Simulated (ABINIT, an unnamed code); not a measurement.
# ScGa3 (Pm-3m): phonons and their coupling to the electrons, part 2 of 2

Wanted: the coupling constant λ of ScGa3 (Pm-3m) at ambient pressure.

ABINIT 10.8.3; DFT PBEsol, scalar-relativistic, plane waves, PseudoDojo norm-conserving pseudopotentials.

So far, electron-phonon coupling constant: step 10 (coupling on the Fermi surface) 0.505; step 11 (integration Gaussian, broadening 0.005 Ha) 0.356; step 12 (integration Gaussian, broadening 0.01 Ha) 0.323. Also logarithmic mean frequency weighted by the coupling (K): step 10 224; step 11 223; step 12 218.

## Step 13: The ways of summing compared

On a dense enough mesh, tetrahedra and narrow Gaussians give the same coupling.

λ by way of summing:

```tsv
Fermi-surface sums	lambda (q mesh)	ω_log (K)
tetrahedra	0.5054	224.2
Gaussian 0.005 Ha	0.3563	223.1
Gaussian 0.01 Ha	0.3233	218.1
```

An estimate of Tc was made after this but is left out: it hangs exponentially on λ, which these sums or this cell don't settle.

On the q mesh λ spans 0.32 to 0.51, so the value hangs on the way of summing and is not settled.

## Step 14: The same in the unnamed code

A second program on the same cell, potentials, cutoff and meshes tests the implementation of the phonon response, not its convergence. Its couplings are summed in its own way.

This step: DFT PBEsol, scalar-relativistic, plane waves, PseudoDojo norm-conserving pseudopotentials (unnamed code).

File input.yaml:

```yaml
crystal:
  lattice:
    - [4.0535596608, 0.0, 0.0]
    - [0.0, 4.0535596608, 0.0]
    - [0.0, 0.0, 4.0535596608]
  atoms:
    - { symbol: Sc, position: [0.0, 0.0, 0.0] }
    - { symbol: Ga, position: [0.0, 0.5, 0.5] }
    - { symbol: Ga, position: [0.5, 0.0, 0.5] }
    - { symbol: Ga, position: [0.5, 0.5, 0.0] }
kpoints:
  mp_grid: { grid: [6, 6, 6] }
hamiltonian:
  xc: pbesol
  pseudopotentials: { kind: nc, accuracy: standard }
scf:
  occupations: { method: gaussian, width: 0.27211 }
output:
  eigenvalues: true
basis:
  ecutwfc: 979.61
phonons:
  method: dfpt
  qmesh: [2, 2, 2]
  temperatures: { t_max: 1000, t_step: 50 }
  qpath:
    path:
      - [[0.0, 0.0, 0.0], [0.0, 0.5, 0.0], [0.5, 0.5, 0.0], [0.0, 0.0, 0.0], [0.5, 0.5, 0.5], [0.0, 0.5, 0.0]]
      - [[0.5, 0.5, 0.5], [0.5, 0.5, 0.0]]
    npoints: 10
  electrical_resistivity: { temperatures: [77, 300], mesh: [12, 12, 12] }
```

On the command line:

```bash
dft run input.yaml --threads 16 --pin off --max-ram 32768MiB --backend cpu --events-out ev --progress --plain --runs-dir out
```

Elapsed: 3.7 min, on 16 threads of Arm Neoverse V2, shared host; peak memory 3.5 GiB.

Numbers from this step:

```yaml
sum_rule_residual_before_enforcement: 1.13e-4 eV/Å²
mean_frequency: 153.7 cm⁻¹
debye_temperature_second_moment: 304 K
logarithmic_mean_frequency: 143.4 cm⁻¹
electron_phonon_coupling_constant: 0.4468
logarithmic_mean_frequency_weighted_by_the_coupling: 197.8 K
lowest_optical_zone_centre_mode: 134.1 cm⁻¹
lowest_mode_on_the_q_mesh_acoustic_ones_at_the_zone_centre_apart: 58.2 cm⁻¹
zero_point_energy_per_atom: 28.59 meV
```

The alpha^2 F has structure finer than the step of the table below, so its rows give means over 1 meV, whole bins alone (the curve runs from 0.064 to 32.6 meV). Peaks (meV: height): 14.4: 0.528, 15.1: 0.543, 17.0: 0.358, 18.6: 0.391, 20.0: 0.26, 27.6: 0.472, 30.2: 0.588.

Alpha^2 F against phonon energy; means over each step:

phonon energy (meV), alpha^2 F and a bar:
```
        1      0.000 
        2      0.000 
        3      0.003 
        4      0.006 
        5      0.012 #
        6      0.018 #
        7      0.027 ##
        8      0.041 ##
        9      0.059 ###
       10      0.102 ######
       11      0.074 ####
       12      0.051 ###
       13      0.038 ##
       14      0.186 ###########
       15      0.317 ##################
       16      0.226 #############
       17      0.271 ###############
       18      0.331 ###################
       19      0.268 ###############
       20      0.196 ###########
       21      0.159 #########
       22      0.005 
       23      0.000 
       24      0.000 
       25      0.000 
       26      0.008 
       27      0.202 ###########
       28      0.297 #################
       29      0.280 ################
       30      0.532 ##############################
       31      0.417 ########################
       32      0.065 ####
```

## Step 15: The two compared: ABINIT PseudoDojo and the unnamed code, PseudoDojo

Numbers from this step:

- root-mean-square difference: 0.08 cm⁻¹
- largest difference: 0.14 cm⁻¹
- root-mean-square difference on the path: 0 cm⁻¹
- largest difference on the path: 0.1 cm⁻¹

The 12 of 45 modes that differ most. Frequencies side by side:

```tsv
q (reciprocal lattice)	mode	ABINIT PseudoDojo (cm⁻¹)	unnamed code, PseudoDojo (cm⁻¹)
0 0 0	4	134.2	134.1
0 0 0	5	134.2	134.1
0 0 0	6	134.2	134.1
0.5 0 0	6	151.9	151.8
0.5 0 0	9	159.3	159.2
0.5 0.5 0	2	120	119.9
0.5 0.5 0	4	126.1	126
0.5 0.5 0	5	126.1	126
0.5 0.5 0	6	143.3	143.2
0.5 0.5 0.5	6	124.2	124.1
0.5 0.5 0.5	7	124.2	124.1
0.5 0.5 0.5	8	124.2	124.1
```

The two runs side by side. Further quantities:

```tsv
quantity	ABINIT PseudoDojo	unnamed code, PseudoDojo
λ	0.5054	0.447
ω_log (K)	224.2	197.8
```

The interpolated bands of the two lie on top of each other.

At the solved wavevectors the largest difference (acoustic modes at Γ apart) is 0.05 % of the highest mode; λ differs by 13 %.

## Step 16: Outcome

```yaml
space_group_after_relaxation: Pm-3m
volume_per_atom: 16.7 Å³
highest_optical_zone_centre_mode_no_lo_to_term: 255.1 cm⁻¹
lowest_optical_zone_centre_mode: 134.2 cm⁻¹
q_mesh: 2×2×2
lowest_mode_on_the_q_mesh_acoustic_ones_at_the_zone_centre_apart: 58.2 cm⁻¹
zero_point_energy_per_atom: 28.6 meV
heat_capacity_at_300_k: 23.7 J/(mol atoms K)
vibrational_entropy_at_300_k: 34.9 J/(mol atoms K)
electron_phonon_coupling_constant: 0.505
logarithmic_mean_frequency_weighted_by_the_coupling: 224.2 K
density_of_states_at_the_fermi_level: 1.84 states/eV/cell
imaginary_modes_on_the_q_mesh: none
largest_difference_from_dft_pseudodojo: 0.14 cm⁻¹
```

These meshes don't fix the electron-phonon coupling of ScGa3 (Pm-3m): λ on the q mesh runs from 0.32 to 0.51 with the way of summing. ScGa3 (Pm-3m) is dynamically stable on the 2×2×2 mesh; its spectrum reaches 258 cm⁻¹. At the PBEsol level the optical modes of ScGa3 (Pm-3m) at the zone centre run from 134 to 255 cm⁻¹. The base run prints -1.8 GPa, mostly the error of a finite basis; the relaxation, with a smoothed and higher cutoff, had brought the cell to rest. An error of this size shows a cutoff that is short for these files. λ is 0.51 by tetrahedra on the dense mesh and 0.45 by the unnamed code's sums without a broadening; neither is converged in the meshes. ABINIT PseudoDojo and the unnamed code, PseudoDojo agree to 0.14 cm⁻¹ (0.05 % of the highest mode compared) on all solved modes but the acoustic ones at Γ, without the LO-TO term. These are harmonic frequencies at zero temperature: anharmonic shifts and linewidths and thermal expansion are left out. In a metal the frequencies hang on the k mesh and the smearing, most of all near Kohn anomalies. The unnamed code warns that the cutoff lies 10 % under the one recommended for these files; agreement at one cutoff is not convergence. The q mesh stands for a supercell only 8.1 Å across, so branches between the solved wavevectors are rough.

[Host names and launcher messages were left out of these logs when they were recorded.]

[Logs are printed without paths, hosts, clocks, repeated set-up lines and the standing remarks that a program may print on its own settings, such as how far it seeks lower states.]

[Hosts, paths, dates, database ids (printed as entryN), source tags and the programs' standing remarks are cut or masked in the printed files.]
